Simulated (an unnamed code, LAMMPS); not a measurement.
# Structural relaxation of amorphous 62SiO2-38TiO2 (mol %) (96 atoms)

How does amorphous 62SiO2-38TiO2 (mol %) (96 atoms) relax, and what do bonds, charges and levels look like afterwards?

Method: Kohn-Sham DFT, PBE, PAW (set soft_2), plane waves, in the unnamed code.

## (1) The starting structure

The cell holds 96 atoms: 20 Si, 12 Ti and 64 O. Cell: a = 11.067 Å, b = 11.067 Å, c = 11.067 Å, α = 90.0°, β = 90.0°, γ = 90.0°. 96 atoms (20 Si, 12 Ti, 64 O) placed at random at 2.65 g/cm³, melted at 5000 K for 10 ps at fixed volume with the Morse and Coulomb pair potential with partial charges (Pedone, Malavasi, Menziani, Cormack and Segre, J. Phys. Chem. B 110, 11780 (2006)). Quenched from 5000 K to 300 K at 50 K/ps and fixed volume, held 5 ps, then minimised at fixed cell.

What the set-up can't give: The quench rate of 50 K/ps is orders of magnitude faster than experiment, which tends to freeze in extra defects. The starting topology of bonds comes from the classical model. Only the Γ point is sampled in the main run, in a cell whose shortest periodic width is 11 Å.

## (2) Making the structure

A classical potential supplies the starting structure, since it reaches far longer times than DFT.

This step: classical MD, Morse and Coulomb pair potential with partial charges (Pedone, Malavasi, Menziani, Cormack and Segre, J. Phys. Chem. B 110, 11780 (2006)) (LAMMPS 22 Jul 2025 - Update 4).

The input, in.lmp:

```
# melt-quench of Si20Ti12O64
units metal
atom_style charge
boundary p p p
region box block 0 11.0666 0 11.0666 0 11.0666
create_box 3 box
mass 1 28.0850   # Si
mass 2 47.8670   # Ti
mass 3 15.9990   # O
create_atoms 1 random 20 40194 NULL overlap 1.5 maxtry 2000
create_atoms 2 random 12 40201 NULL overlap 1.5 maxtry 2000
create_atoms 3 random 64 40208 NULL overlap 1.5 maxtry 2000
pair_style hybrid/overlay pedone 5.5 coul/long 8.0
pair_coeff * * coul/long
pair_coeff 1 3 pedone 0.340554 2.006700 2.100000 1   # Si-O
pair_coeff 2 3 pedone 0.024235 2.254703 2.708943 1   # Ti-O
pair_coeff 3 3 pedone 0.042395 1.379316 3.618701 22   # O-O
set type 1 charge 2.4
set type 2 charge 2.4
set type 3 charge -1.2
kspace_style pppm 1.0e-4
neigh_modify delay 0 every 1 check yes
thermo_style custom step time temp pe press density
thermo_modify norm yes
timestep 0.002
thermo 100
min_style cg
minimize 1e-4 1e-4 200 2000
reset_timestep 0
velocity all create 5000 40195 mom yes dist gaussian
fix lim all nve/limit 0.05
fix lan all langevin 5000 5000 0.2 40196 zero yes
thermo 500
run 1000 post no
# [... 10 lines left out ...]
thermo 1250
fix md all nvt temp 300 300 0.2
run 2500 post no
unfix md
thermo 100
min_style cg
minimize 0 1e-3 2000 20000
write_dump all custom glass.dump id type xs ys zs modify sort id
```

The run is started by

```console
> lmp -in in.lmp -log none -nocite
```

Numbers of over 12 decimals in the logs are rounded to 6 here.

The log of the run:

```text
LAMMPS (22 Jul 2025 - Update 4)
Created orthogonal box = (0 0 0) to (11.0666 11.0666 11.0666)
Created 20 atoms
Created 12 atoms
Created 64 atoms
PPPM initialization ...
  G vector (1/distance) = 0.38089533
  grid = 12 12 12
  estimated relative force accuracy = 7.0777208e-05
   Step          Time           Temp          PotEng         Press         Density
         0   0              0             -2.7771491      626633.65      2.6464776
        91   0.182          0             -16.758424      10872.465      2.6464776
Minimization stats:
  Stopping criterion = energy tolerance
  Energy initial, next-to-last, final =
     -2.77714913439395  -16.7568070802362  -16.7584237533607
  Force two-norm initial, final = 320.09074 2.9956382
  Iterations, force evaluations = 91 113
   Step          Time           Temp          PotEng         Press         Density
[... 12 lines left out ...]
[... 1 line left out ...]
   Step          Time           Temp          PotEng         Press         Density
[... 12 lines left out ...]
   Step          Time           Temp          PotEng         Press         Density
[... 2 lines left out ...]
     55000   110            260.7186      -16.853013     -6201.5391      2.6464776
     55500   111            329.01327     -16.858267     -8187.1625      2.6464776
   Step          Time           Temp          PotEng         Press         Density
     55500   111            329.01327     -16.858267     -8187.1625      2.6464776
     55513   111.026        329.01327     -16.897655     -13815.315      2.6464776
Minimization stats:
  Stopping criterion = linesearch alpha is zero
  Energy initial, next-to-last, final =
     -16.8582670697072  -16.8976553519746  -16.8976553519746
  Force two-norm initial, final = 13.539867 0.60959535
  Iterations, force evaluations = 13 61
```

## (3) Single point at the start

A single point comes first, to see the forces before anything moves.

The input, input.yaml:

```yaml
crystal:
  lattice:
    - [11.0666, 0.0, 0.0]
    - [0.0, 11.0666, 0.0]
    - [0.0, 0.0, 11.0666]
  atoms:
    - { symbol: Si, position: [0.56521, 0.94287, 0.18672] }
    - { symbol: Si, position: [0.3778, 0.34148, 0.82655] }
    - { symbol: Si, position: [0.7554, 0.56071, 0.70074] }
    - { symbol: Si, position: [0.81514, 0.24479, 0.33708] }
    - { symbol: Si, position: [0.05494, 0.16193, 0.97029] }
    - { symbol: Si, position: [0.20697, 0.04127, 0.29249] }
    - { symbol: Si, position: [0.41422, 0.69497, 0.93107] }
    - { symbol: Si, position: [0.72402, 0.98426, 0.42022] }
    - { symbol: Si, position: [0.13987, 0.43301, 0.96795] }
    - { symbol: Si, position: [0.77101, 0.44256, 0.13162] }
    - { symbol: Si, position: [0.94832, 0.89247, 0.56425] }
    - { symbol: Si, position: [0.84523, 0.8399, 0.02756] }
    - { symbol: Si, position: [0.94696, 0.0505, 0.19708] }
    - { symbol: Si, position: [0.53847, 0.94048, 0.90537] }
    - { symbol: Si, position: [0.36495, 0.57808, 0.35766] }
    - { symbol: Si, position: [0.65863, 0.6947, 0.20622] }
    - { symbol: Si, position: [0.54546, 0.04864, 0.63761] }
    - { symbol: Si, position: [0.98297, 0.65986, 0.85566] }
    - { symbol: Si, position: [0.28448, 0.06978, 0.86715] }
    - { symbol: Si, position: [0.58282, 0.27563, 0.49057] }
    - { symbol: Ti, position: [0.22427, 0.70057, 0.69852] }
    - { symbol: Ti, position: [0.49467, 0.46836, 0.10206] }
    - { symbol: Ti, position: [0.2516, 0.41598, 0.57188] }
    - { symbol: Ti, position: [0.24075, 0.77288, 0.17632] }
    - { symbol: Ti, position: [0.42046, 0.20411, 0.2475] }
    - { symbol: Ti, position: [0.98884, 0.27881, 0.57306] }
    - { symbol: Ti, position: [0.96158, 0.58451, 0.51362] }
    - { symbol: Ti, position: [0.6806, 0.31877, 0.86164] }
    - { symbol: Ti, position: [0.03491, 0.56237, 0.20147] }
    - { symbol: Ti, position: [0.62646, 0.58825, 0.49094] }
    - { symbol: Ti, position: [0.84162, 0.04789, 0.79555] }
    - { symbol: Ti, position: [0.24497, 0.97698, 0.5849] }
    - { symbol: O, position: [0.97481, 0.09645, 0.87448] }
    - { symbol: O, position: [0.86373, 0.61975, 0.77459] }
    - { symbol: O, position: [0.73032, 0.43104, 0.75534] }
    - { symbol: O, position: [0.32368, 0.73776, 0.04177] }
    - { symbol: O, position: [0.08297, 0.72494, 0.77612] }
    - { symbol: O, position: [0.89559, 0.17687, 0.65052] }
    - { symbol: O, position: [0.24918, 0.92657, 0.21186] }
    - { symbol: O, position: [0.63406, 0.99431, 0.5287] }
    - { symbol: O, position: [0.06213, 0.03526, 0.28002] }
    - { symbol: O, position: [0.77374, 0.34628, 0.24148] }
    - { symbol: O, position: [0.73733, 0.17187, 0.84563] }
    - { symbol: O, position: [0.07707, 0.30425, 0.94462] }
    - { symbol: O, position: [0.58819, 0.96637, 0.04457] }
    - { symbol: O, position: [0.09347, 0.70691, 0.16677] }
    - { symbol: O, position: [0.05846, 0.53901, 0.90515] }
    - { symbol: O, position: [0.2549, 0.02806, 0.42571] }
    - { symbol: O, position: [0.56712, 0.19808, 0.61357] }
    - { symbol: O, position: [0.79767, 0.5702, 0.5471] }
    - { symbol: O, position: [0.87287, 0.92772, 0.68409] }
    - { symbol: O, position: [0.66812, 0.9495, 0.29674] }
    - { symbol: O, position: [0.97858, 0.44247, 0.59772] }
    - { symbol: O, position: [0.5162, 0.79618, 0.90515] }
    - { symbol: O, position: [0.84994, 0.93834, 0.45619] }
    - { symbol: O, position: [0.15223, 0.28795, 0.57367] }
    - { symbol: O, position: [0.47513, 0.5735, 0.98381] }
    - { symbol: O, position: [0.13645, 0.46847, 0.11055] }
    - { symbol: O, position: [0.7313, 0.382, 0.00791] }
    - { symbol: O, position: [0.2671, 0.81416, 0.59942] }
    - { symbol: O, position: [0.84165, 0.11743, 0.27248] }
    - { symbol: O, position: [0.00743, 0.55601, 0.361] }
    - { symbol: O, position: [0.96881, 0.74658, 0.53913] }
    - { symbol: O, position: [0.4784, 0.31284, 0.14012] }
    - { symbol: O, position: [0.18408, 0.09444, 0.9704] }
    - { symbol: O, position: [0.47314, 0.61728, 0.44492] }
    - { symbol: O, position: [0.6515, 0.54147, 0.15276] }
    - { symbol: O, position: [0.51729, 0.34179, 0.8706] }
    - { symbol: O, position: [0.19379, 0.56305, 0.61877] }
    - { symbol: O, position: [0.90561, 0.93236, 0.12593] }
    - { symbol: O, position: [0.79586, 0.92447, 0.92041] }
    - { symbol: O, position: [0.93098, 0.74268, 0.96124] }
    - { symbol: O, position: [0.35851, 0.38942, 0.69132] }
    - { symbol: O, position: [0.54576, 0.79129, 0.19643] }
    - { symbol: O, position: [0.47691, 0.25078, 0.39375] }
    - { symbol: O, position: [0.92521, 0.27834, 0.42013] }
    - { symbol: O, position: [0.89133, 0.51512, 0.13921] }
    - { symbol: O, position: [0.0717, 0.96101, 0.56165] }
    [... 12 atom lines left out ...]
    - { symbol: O, position: [0.61171, 0.41715, 0.49173] }
    - { symbol: O, position: [0.33389, 0.20457, 0.83396] }
    - { symbol: O, position: [0.297, 0.46773, 0.42556] }
    - { symbol: O, position: [0.42368, 0.52666, 0.23312] }
    - { symbol: O, position: [0.22396, 0.01221, 0.75177] }
    - { symbol: O, position: [0.27828, 0.41506, 0.91637] }
kpoints:
  mp_grid: { grid: [1, 1, 1] }
hamiltonian:
  xc: pbe
scf:
  occupations: { method: fermi_dirac, width: 0.025 }
output:
  forces: true
```

The run is started by

```console
> dft run input.yaml --threads 4 --pin off --max-ram 8192MiB --backend cpu --events-out ev --progress --plain --runs-dir out
```

The log of the run:

```text
Engine: dft, aarch64-unknown-linux-gnu
Pseudopotentials: kind: paw
Pseudopotential: Si, paw, valence charge 4, recommended cutoff 420 eV (normal), Si.paw
Pseudopotential: Ti, paw, valence charge 12, recommended cutoff 420 eV (normal), Ti.paw
Pseudopotential: O, paw, valence charge 6, recommended cutoff 420 eV (normal), O.paw
[... 5 lines on functional and potentials left out ...]
Crystal: 96 atoms, lattice volume = 1355.322 Å³
Basis set: ecut = 420 eV, 26529 PW (Γ), exchange–correlation on 150×150×150 points (8 copies of the dense FFT grid, shifted against one another)
Bands: 400, of which v1, the nominal top of the filled ones, is band 304 counted from 1 (303 counted from 0)
Symmetry: 1 space group operations
Space group: P1 (ITA 1), of the structure as read, at distance tolerance 1.1e-4 Å
k-points: 1
[... 7 lines on functional and potentials left out ...]
Initial density: superposition of atomic densities (neutral atoms: chi_scale 0, normalization atom), corrected by the library's trained network
Initial wavefunctions: pseudopotential atomic-orbital guess
Functional: x = pbe(κ = 0.804, μ = 0.219515), c = pbe(β = 0.066725)
SCF iter   1: F=—  HF=-79129.240395 eV  |F-HF|=—  |Δ(HF+E_count)|=         —  Δρ=3.45e-3  dr2=2.09e-1  ethr=1.77e-3  ⟨swp⟩=6.0  Hψ=1601  notcnv=0  defer=52
preconditioner: auto → Resta (q_TF=auto, 2.387 Å⁻¹)  ε∞=4.2  [insulator: Δε(μ)=2.425 eV  Ē_g=12.741 eV  σ=0.025 eV  W_gap=1.00  n_scr=304 (ndim 8)  ℏωp=22.8 eV  f_vac=0.185  D(μ)=0.00/eV (n_scr^D=0)  ε∞_Penn≈4.2]
SCF iter   2: F=—  HF=-79129.234015 eV  |F-HF|=—  |Δ(HF+E_count)|=   6.38e-3  Δρ=1.93e-3  dr2=4.90e-2  ethr=3.44e-5  ⟨swp⟩=2.0  Hψ=641  notcnv=0  defer=92
SCF iter   3: F=—  HF=-79129.231901 eV  |F-HF|=—  |Δ(HF+E_count)|=   2.11e-3  Δρ=9.83e-4  dr2=2.07e-2  ethr=8.06e-6  ⟨swp⟩=2.0  Hψ=600  notcnv=0  defer=45
automatic band count: iteration 3 solves 353 bands in place of 400: the levels show a gap, and the empty bands left out lie too high to hold charge; the band table lists the bands solved (type scf.n_extra_bands for more)
SCF iter   4: F=—  HF=-79129.230529 eV  |F-HF|=—  |Δ(HF+E_count)|=   1.37e-3  Δρ=5.14e-4  dr2=5.24e-3  ethr=3.40e-6  ⟨swp⟩=2.0  Hψ=507  notcnv=0  defer=45
SCF iter   5: F=—  HF=-79129.229788 eV  |F-HF|=—  |Δ(HF+E_count)|=   7.41e-4  Δρ=2.21e-4  dr2=9.02e-4  ethr=8.61e-7  ⟨swp⟩=2.0  Hψ=571  notcnv=0  defer=45
SCF iter   6: F=—  HF=-79129.229799 eV  |F-HF|=—  |Δ(HF+E_count)|=   1.13e-5  Δρ=1.52e-4  dr2=3.68e-4  ethr=1.48e-7  ⟨swp⟩=2.0  Hψ=601  notcnv=0  defer=45
SCF iter   7: F=—  HF=-79129.229789 eV  |F-HF|=—  |Δ(HF+E_count)|=   9.42e-6  Δρ=7.35e-5  dr2=7.95e-5  ethr=6.05e-8  ⟨swp⟩=2.0  Hψ=601  notcnv=0  defer=45
SCF iter   8: F=—  HF=-79129.226872 eV  |F-HF|=—  |Δ(HF+E_count)|=   2.92e-3  Δρ=2.56e-5  dr2=1.02e-5  ethr=1.31e-8  ⟨swp⟩=2.0  Hψ=645  notcnv=0  defer=45
SCF iter   9: F=—  HF=-79129.226877 eV  |F-HF|=—  |Δ(HF+E_count)|=   4.39e-6  Δρ=1.28e-5  dr2=2.69e-6  ethr=1.68e-9  ⟨swp⟩=2.0  Hψ=517  notcnv=0  defer=45
SCF iter  10: F=—  HF=-79129.226878 eV  |F-HF|=—  |Δ(HF+E_count)|=   1.38e-6  Δρ=7.69e-6  dr2=9.18e-7  ethr=4.42e-10  ⟨swp⟩=2.0  Hψ=573  notcnv=0  defer=45
SCF iter  11: F=—  HF=-79129.226878 eV  |F-HF|=—  |Δ(HF+E_count)|=   1.76e-7  Δρ=2.68e-6  dr2=1.00e-7  ethr=1.51e-10  ⟨swp⟩=2.0  Hψ=573  notcnv=0  defer=45
SCF iter  12: F=-79129.226878 eV  HF=-79129.226878 eV  |F-HF|=7.89e-9  |Δ(HF+E_count)|=   7.34e-8  Δρ=1.76e-6  dr2=4.58e-8  ethr=1.64e-11  ⟨swp⟩=4.0  Hψ=1118  notcnv=0
SCF 1 converged in 12 iterations: F = -79129.226878 eV  dr2 = 4.58e-8
  greatest PAW one-centre occupation: 0.999 electrons in one spin orbital (limit 2), on the Ti atom at site 31 (counted from 0), in its partial waves of l = 0
SCF converged after 12 iterations
Free energy (F): -79129.226878 eV
Harris-Foulkes:  -79129.226878 eV  (|F-HF|=7.89e-9)
Internal energy: -79129.226878 eV  (E = F + TS)
E sigma→0 (E₀):  -79129.226878 eV
Fermi energy:    4.604970 eV
--- Per-component energies (eV) ---
  E_band       = -5272.235412
  E_kinetic    = 15534.436656
  E_local      = -51386.950744  (includes V_loc(G=0)·N_el)
  E_nonlocal   = 3599.609143
  E_hartree    = 19926.419220
  E_xc         = -7029.934863
  E_vxc        = -8468.361044  (∫ρ·V_xc dr)
  E_paw        = -32968.155078  (= ΣΔE_a)
  E_vpaw       = -4403.967360  (= ΣTr[D̂ρ^β])
  E_aug_tail   = 0.163376  (compensation charges beyond the density's cutoff)
  E_ewald      = -26804.814589
  E_smearing   = -0.000000  (= −TS)
  E_closure    = -0.000000  (closes the sum)
  Σ components = -79129.226878   (vs F -79129.226878, Δ=0.00e0)
--- Forces (eV/Å), atoms counted from 1 ---
  atom   1  Si     0.56400703    -1.39196073    -0.13435197
  atom   2  Si    -1.82525545    -0.66110224     0.90465807
  atom   3  Si     1.03975135     0.42877583    -1.82129734
  atom   4  Si    -0.28030992     0.54586415     0.20126803
  atom   5  Si     1.24191365     0.82441141     0.94269241
  atom   6  Si    -0.35417143    -0.10721278     0.05043389
  atom   7  Si    -0.56837423     1.22532686     1.05940174
  atom   8  Si    -0.59542120     1.45338770     0.66072037
  atom   9  Si     0.07352230     0.11822950    -0.48661693
  atom  10  Si    -1.11145546    -0.34501887     0.82891082
  atom  11  Si    -0.51880001    -0.33730286     0.11157112
  atom  12  Si    -0.65256163     0.37397499     0.23314249
  atom  13  Si     0.64400375     0.78120959    -1.43976198
  atom  14  Si    -2.08606714     0.39613690     0.22426175
[...]
atom  95  O     -0.93129633    -0.53259712    -1.23600691
  atom  96  O      0.80326896     0.57490841     0.08713153
  max |Σ_I F_I| component: 1.40e-4 eV/Å
```

Run time: 17 s. Hardware: 4 threads of Arm Neoverse V1, shared host; peak memory 1.8 GiB; 64 s of CPU time.

Read from the output:

- free energy: -79129.2269 eV
- free energy per atom: -824.2628 eV/atom
- SCF cycles: 12
- r.m.s. force component: 0.7226 eV/Å
- longest force: 2.614 eV/Å
- Fermi energy: 4.605 eV

The r.m.s. force component of 0.72 eV/Å sets the starting point.

Neighbours are counted within 2.12 Å (O-Si), 2.64 Å (O-Ti).

Length of the force by element and coordination:

```
element  coordination  atoms  mean length of the force (eV/Å)  spread  least   most
      O           all     64                             1.13   0.408  0.328   2.61
      O             2     62                             1.15   0.401  0.328   2.61
      O             3      2                            0.564  0.0336  0.530  0.597
     Si           all     20                             1.29   0.599  0.262   2.14
     Si             3      1                             1.70       0   1.70   1.70
     Si             4     19                             1.27   0.607  0.262   2.14
     Ti           all     12                             1.14   0.288  0.480   1.61
     Ti             4      9                             1.11   0.323  0.480   1.61
     Ti             5      3                             1.25   0.059   1.17   1.30
```

[end of part 1 of 4]

[Logs are printed without paths, hosts, clocks, repeated set-up lines and the standing remarks that a program may print on its own settings, such as how far it seeks lower states.]

[Hosts, paths, dates, database ids (printed as entryN), source tags and the programs' standing remarks are cut or masked in the printed files.]
